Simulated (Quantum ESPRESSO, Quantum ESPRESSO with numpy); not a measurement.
# Band extrema and thermoelectric coefficients of CaSe

Aim: where do the bands of CaSe have their extrema, how heavy are electrons and holes, and what Seebeck coefficient follows?

Main program and level: Quantum ESPRESSO 7.5; DFT PBE, scalar-relativistic, plane waves, PseudoDojo norm-conserving pseudopotentials, table sr-pbe-0.4.1-standard.

The database entry behind the starting cell differs from later determinations by our own check (0.1 to 0.3 % short, probably kX units), so it need not match the best structure at ambient conditions.

### 1. Starting point

It takes space group Fm-3m (No. 225, cubic). Conventional cell: a = 5.912 Å, b = 5.912 Å, c = 5.912 Å, α = 90.00°, β = 90.00°, γ = 90.00°. Nearest to Ca lie 6 Se at 2.96 Å. Se has 6 Ca at 2.96 Å nearest. Farther neighbours and most contacts between anions are not listed.

### 2. A first look on a coarse mesh

A coarse mesh with broad smearing shows cheaply whether there is a gap and how far the cell is from rest. The later settings follow from it.

probe.in

```
&control
   calculation = 'scf'
   prefix = 'x'
   outdir = './tmp'
   pseudo_dir = './pseudo'
   tprnfor = .true.
   tstress = .true.
   verbosity = 'high'
/
&system
   ibrav = 0
   nat = 2
   ntyp = 2
   ecutwfc = 86.0
   occupations = 'smearing'
   smearing = 'gaussian'
   degauss = 0.01
/
&electrons
   conv_thr = 1.0d-07
   mixing_beta = 0.7
   electron_maxstep = 100
/
ATOMIC_SPECIES
 Ca     40.0780  Ca.upf
 Se     78.9710  Se.upf
CELL_PARAMETERS angstrom
     0.000000000    2.956000000    2.956000000
     2.956000000    0.000000000    2.956000000
     2.956000000    2.956000000    0.000000000
ATOMIC_POSITIONS crystal
 Ca     0.000000000   0.000000000   0.000000000
 Se     0.500000000   0.500000000   0.500000000
K_POINTS automatic
 6 6 6 0 0 0
```

Launch:

```console
$ OMP_NUM_THREADS=1 mpirun -n 8 pw.x -nk 8 -in probe.in > probe.out
```

The runs that follow: ground state; band mesh and path; curvature at the band edges; transport from the interpolated bands.

What does the calculation give for the gap; and Seebeck coefficient at 300 K, n-type 1e19 cm⁻³ (x, y, z)?

CaSe has an indirect gap of 2.03 eV at this level, from Γ to X, with conductivity masses of 0.39 mₑ (from the curvature) for electrons and 0.74 mₑ (thermal average) for holes. The conduction valley is strongly anisotropic: its heaviest mass is 5.0 times its lightest. The valence top is 3-fold degenerate, so holes have several branches whose masses depend on direction. Spin–orbit coupling, left out here, would split a branch off, which lowers the hole density of states and the p-type Seebeck coefficient.

| Property | Result |
| --- | --- |
| gap | 2.030 eV, indirect |
| valence-band maximum | Γ |
| conduction-band minimum | X |
| electron masses (mₑ) | 0.285, 0.285, 1.42 |
| electron valleys | 3 |
| hole masses along [100], from the top branch down (mₑ) | 0.96, 0.96, 0.179 |
| hole masses along [111], from the top branch down (mₑ) | 0.737, 0.737, 0.202 |
| Seebeck coefficient at 300 K, n-type 1e19 cm⁻³ (x, y, z) | -300, -300, -300 µV/K |
| Seebeck coefficient at 300 K, p-type 1e19 cm⁻³ (x, y, z) | 342, 342, 342 µV/K |

At 1e20 cm⁻³ and 300 K the power factor over τ is about equal for electrons and holes. Between 1e17 and 1e18 cm⁻³ the Seebeck coefficient of holes falls by 198 µV/K, the (k/e) ln 10 = 198 µV/K a decade of a non-degenerate gas. The Lorenz number goes from 1.85 there (1.86 for one parabolic band at constant τ) to 2.34 at 1e21 cm⁻³, near the degenerate limit of 2.44, in 1e-8 V²/K². Semilocal functionals usually give gaps that are too small, and light masses that are too light along with them. Spin–orbit coupling is left out, which can shift and split bands of the heavier elements.

Measured cost of this study's runs, whether or not they are used above (Quantum ESPRESSO's pw.x, PBE, CaSe, 2 atoms, cutoff 86 Ry), all on 8 MPI ranks of Arm Neoverse N1, shared host:

| run | k-mesh | dense mesh | wall time |
| --- | --- | --- | --- |
| SCF | 6×6×6 | – | 6.2 s |
| SCF | 8×8×8 | – | 14 s |
| states at fixed density | 20×20×20 | 20×20×20 | 72 s |
| bands at fixed density | – | – | 30 s |

Each time is that of one step. Some steps read the files of earlier runs, which need not all be listed here.

[Launcher and loader lines and one remark on files are left out of these logs.]

[Logs are printed without paths, hosts, clocks, repeated set-up lines and the standing remarks that a program may print on its own settings, such as how far it seeks lower states.]

[Hosts, paths, dates, database ids (printed as entryN), source tags and the programs' standing remarks are cut or masked in the printed files.]
